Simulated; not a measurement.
# MgF2 (P4_2/mnm):B_i (void), thermodynamic levels from a 72-atom cell, part 2 of 2

Wanted: the transition levels of a interstitial in MgF2 (P4_2/mnm), from a cell of 72 host atoms with 1 B put in.

Place-levels on PBEsol runs: charge-transition levels and formation energies with image-charge correction and potential alignment at the atomic sites; PAW set soft_1.

So far: The structure; Charge states; place-levels, PBEsol.

## Step 3: place-levels, PBEsol (continued)

Levels between the charges placed, in eV above the valence top:

```tsv
	gap (eV)	(+2/+1)	(+1/0)	(0/−1)
PBEsol	6.89	3.43	5.56	5.75
```

Corrections by state:

```tsv
charge	moment (μB)	image terms and alignment (eV)	band filling (eV)	ε used	over the lowest of its charge, as the program ranks them, band filling apart (eV)
+2	1.0	1.850	-	principal values (4.84, 5.73, 5.73)	0.000
+1	0.0	0.533	-	principal values (4.84, 5.73, 5.73)	0.000
0	1.0	0.000	-	-	0.000
−1	2.0	0.193	-	principal values (4.84, 5.73, 5.73)	0.000
−1	0.0	0.220	-	principal values (4.84, 5.73, 5.73)	0.731
```

The charged structures listed were also run neutral, and place-levels reads from each pair, by the potential or the spins, how wide the charge is by which they differ; that can be the carrier of either run.

```tsv
charge	rms radius (Å)	spread where it is widest against the cell (Å)	wide from (Å)	reading
+2	4.1	2.44	1.61	wide
+1	3.0	1.75	1.61	wide
−1	1.6	1.16	1.59	narrow
```

The neutral runs of these pairs need not share the spin of the lowest neutral state, and very wide values only mean spread over the cell.

From the program's caveats on the states, each cut to its opening words:

- charge +2 (1 μB): it parts from the run at its places by a charge that spreads by about 2.4 Å along one vector (1.6 Å or more is wide), by its potential at epsilon [2.03, 2.03, [...]
- charge +2 (1 μB): its displacements don't fall off away from the defect: farther atoms stand 0.066 Å off the host's places
- charge +2 (1 μB), 0 (1 μB), −1 (2 μB): flagged: stability check not made
- charge +1: it parts from the run at its places by a charge that spreads by about 1.8 Å along one vector (1.6 Å or more is wide), by the spins about the atoms, where the [...]
- charge +1: its displacements don't fall off away from the defect: farther atoms stand 0.073 Å off the host's places
- charge 0 (1 μB): its displacements don't fall off away from the defect: farther atoms stand 0.056 Å off the host's places
- charge −1 (2 μB): its alignment with the host at atomic sites is doubtful: a part of the defect, F at [0.2603, 0.9936, 0.3303], stands 3.47 Å off the defect's place or the [...]
- charge −1 (2 μB): the far atoms show a dipole or second moment of the defect's charge, for which the correction takes or leaves out 0.062 eV: further moments aren't read, and [...]
- charge −1: its alignment with the host at atomic sites is doubtful: the mean over the far sites moves by -0.0514 eV from their farther parts to their nearer, more than [...]
- charge −1: its displacements don't fall off away from the defect: farther atoms stand 0.054 Å off the host's places

The host's formation energy from the elements is -3.531 eV per atom; it sets how far the chemical potentials can move.

Limit set by the element alone; other compounds of these elements are not counted. Chemical potentials from the elements' reference states: F 0.00 eV, Mg -10.59 eV, B 0.00 eV. Formation energies (F-rich), with the Fermi level at the valence top and at the conduction bottom (gap 6.89 eV):

```tsv
charge	at valence top (eV)	at conduction bottom (eV)	correction included (eV)
+2	-1.40	12.38	1.85
+1	2.03	8.92	0.53
0	7.59	7.59	0.00
−1	13.34	6.45	0.19
```

```tsv
Fermi level (eV)	lowest formation energy (eV)
0.00	-1.40
0.63	-0.15
1.25	1.11
1.88	2.36
2.50	3.61
3.13	4.86
3.76	5.79
4.38	6.42
5.01	7.04
5.64	7.59
6.26	7.07
6.89	6.45
```

Limit set by the element alone; other compounds of these elements are not counted. Chemical potentials from the elements' reference states: Mg 0.00 eV, F -5.30 eV, B 0.00 eV. Formation energy by charge state (Mg-rich; gap 6.89 eV):

```tsv
charge	at valence top (eV)	at conduction bottom (eV)	correction included (eV)
+2	-1.40	12.38	1.85
+1	2.03	8.92	0.53
0	7.59	7.59	0.00
−1	13.34	6.45	0.19
```

| Fermi level (eV) | lowest formation energy (eV) |
| --- | --- |
| 0.00 | -1.40 |
| 0.63 | -0.15 |
| 1.25 | 1.11 |
| 1.88 | 2.36 |
| 2.50 | 3.61 |
| 3.13 | 4.86 |
| 3.76 | 5.79 |
| 4.38 | 6.42 |
| 5.01 | 7.04 |
| 5.64 | 7.59 |
| 6.26 | 7.07 |
| 6.89 | 6.45 |

## Step 4: The same at the relaxations' own k-points

The relaxations' own energies give the levels at their sampling, for comparison.

File levels.relax_mesh.yaml:

```yaml
host:
  run: host.relax.run
  levels_from: { run: edges.relax.run }
states: [qm1.relax.run, q0_M1.relax.run, qp1.relax.run, qp2_M1.relax.run, qm1_M2.relax.run]
chemical_potentials:
  B:
    energy: -152.669504
    dataset: <sha256 of the dataset>
```

On the command line:

```sh
$ dft place-levels levels.relax_mesh.yaml -- --threads 4 --pin off --max-ram 15073MiB
```

The log of the run:

```text
(+2/+1) 3.431 eV above the valence edge, 3.457 eV under the conduction edge
(+1/0) 5.553 eV above the valence edge, 1.335 eV under the conduction edge
(0/-1) 5.748 eV above the valence edge, 1.140 eV under the conduction edge
formation energy of charge +2: -1.396 eV with the Fermi level at the valence edge
formation energy of charge +1: +2.035 eV with the Fermi level at the valence edge
formation energy of charge 0: +7.587 eV with the Fermi level at the valence edge
formation energy of charge -1: +13.335 eV with the Fermi level at the valence edge
  edges by pbesol of host.levels_from (edges.relax.run), its mesh sampled to repeats of 27.57 Å (the valence edge +0.099 eV and the conduction edge -0.585 eV from those of the host's own run), gap 6.887 eV; the host is sampled to repeats of 13.06 Å
[... the lines on each state left out ...]
```

It took 0.23 s on 4 threads of Arm Neoverse V1, shared host.

Levels between neighbouring charges, in eV above the valence top:

```tsv
	gap (eV)	(+2/+1)	(+1/0)	(0/−1)
one point at (¼, ¼, ¼)	6.89	3.43	5.55	5.75
a 2×2×2 shifted mesh	6.89	3.43	5.56	5.75
```

Going from one point at (¼, ¼, ¼) to a 2×2×2 shifted mesh moves the levels that carry no band-filling term by up to 0.00 eV and formation energies against the elements by up to 0.00 eV.

## Step 5: Summary of results

| Item | Value |
| --- | --- |
| gap of the host | 6.89 eV (PBEsol) |
| level (plus 2/plus 1) | 3.43 eV above the valence top |
| level (plus 1/0) | 5.56 eV above the valence top |
| level (0/minus 1) | 5.75 eV above the valence top |
| lowest of the charges placed, just above the valence top (0.02 eV) | +2 |
| lowest of the charges placed, just below the conduction bottom (0.02 eV) | −1 |
| lowest formation energy at mid-gap of the charges run, F-rich | 5.48 eV |
| lowest formation energy at mid-gap of the charges run, Mg-rich | 5.48 eV |

**Reading.** Of the charges placed (−1, 0, +1 and +2), the lowest changes at 3.43 eV (+2/+1), 5.56 eV (+1/0) and 5.75 eV (0/−1) above the valence top, in a gap of 6.89 eV. Charges above +2 and below −1 were not placed, so these runs say nothing of levels that involve them. States placed: +2 at 1 μB; +1 at 0 μB; 0 at 1 μB; −1 at 2 μB and 0 μB. Other spin states or structures, where not listed, weren't placed. Corrections reach 1.8 eV, so the cell is small for these charges and their levels are rough. At charge −1 and +1 the atom put in ends up to 2.1 Å from its starting place, so the name tells the start alone and the levels can join different sites. B is taken at its element; compounds, which aren't counted here, bound the chemical potentials and would shift these formation energies. Going from one point at (¼, ¼, ¼) to a 2×2×2 shifted mesh moves the levels that carry no band-filling term by up to 0.00 eV and formation energies against the elements by up to 0.00 eV. The program doubts the alignment of potentials for at least one state, a sign that the cell is small. Keep in mind: PBEsol makes the gap too small and tends to spread out bound carriers; where a gas molecule sets a chemical potential or the host's formation energy, its binding is uncorrected.

[Logs are printed without paths, hosts, clocks, repeated set-up lines and the standing remarks that a program may print on its own settings, such as how far it seeks lower states.]

[Hosts, paths, dates, database ids (printed as entryN), source tags and the programs' standing remarks are cut or masked in the printed files.]

[Where a table of states has a column of steps, it counts the stored structures, which are thinned; the runs took as many ionic steps or more.]

[A defect's name tells the site on which it was built; relaxed atoms can leave that site.]

[For some hosts the program warned that the k-mesh of the response run may be too coarse for force constants and the static dielectric constant; such warnings are not shown here.]
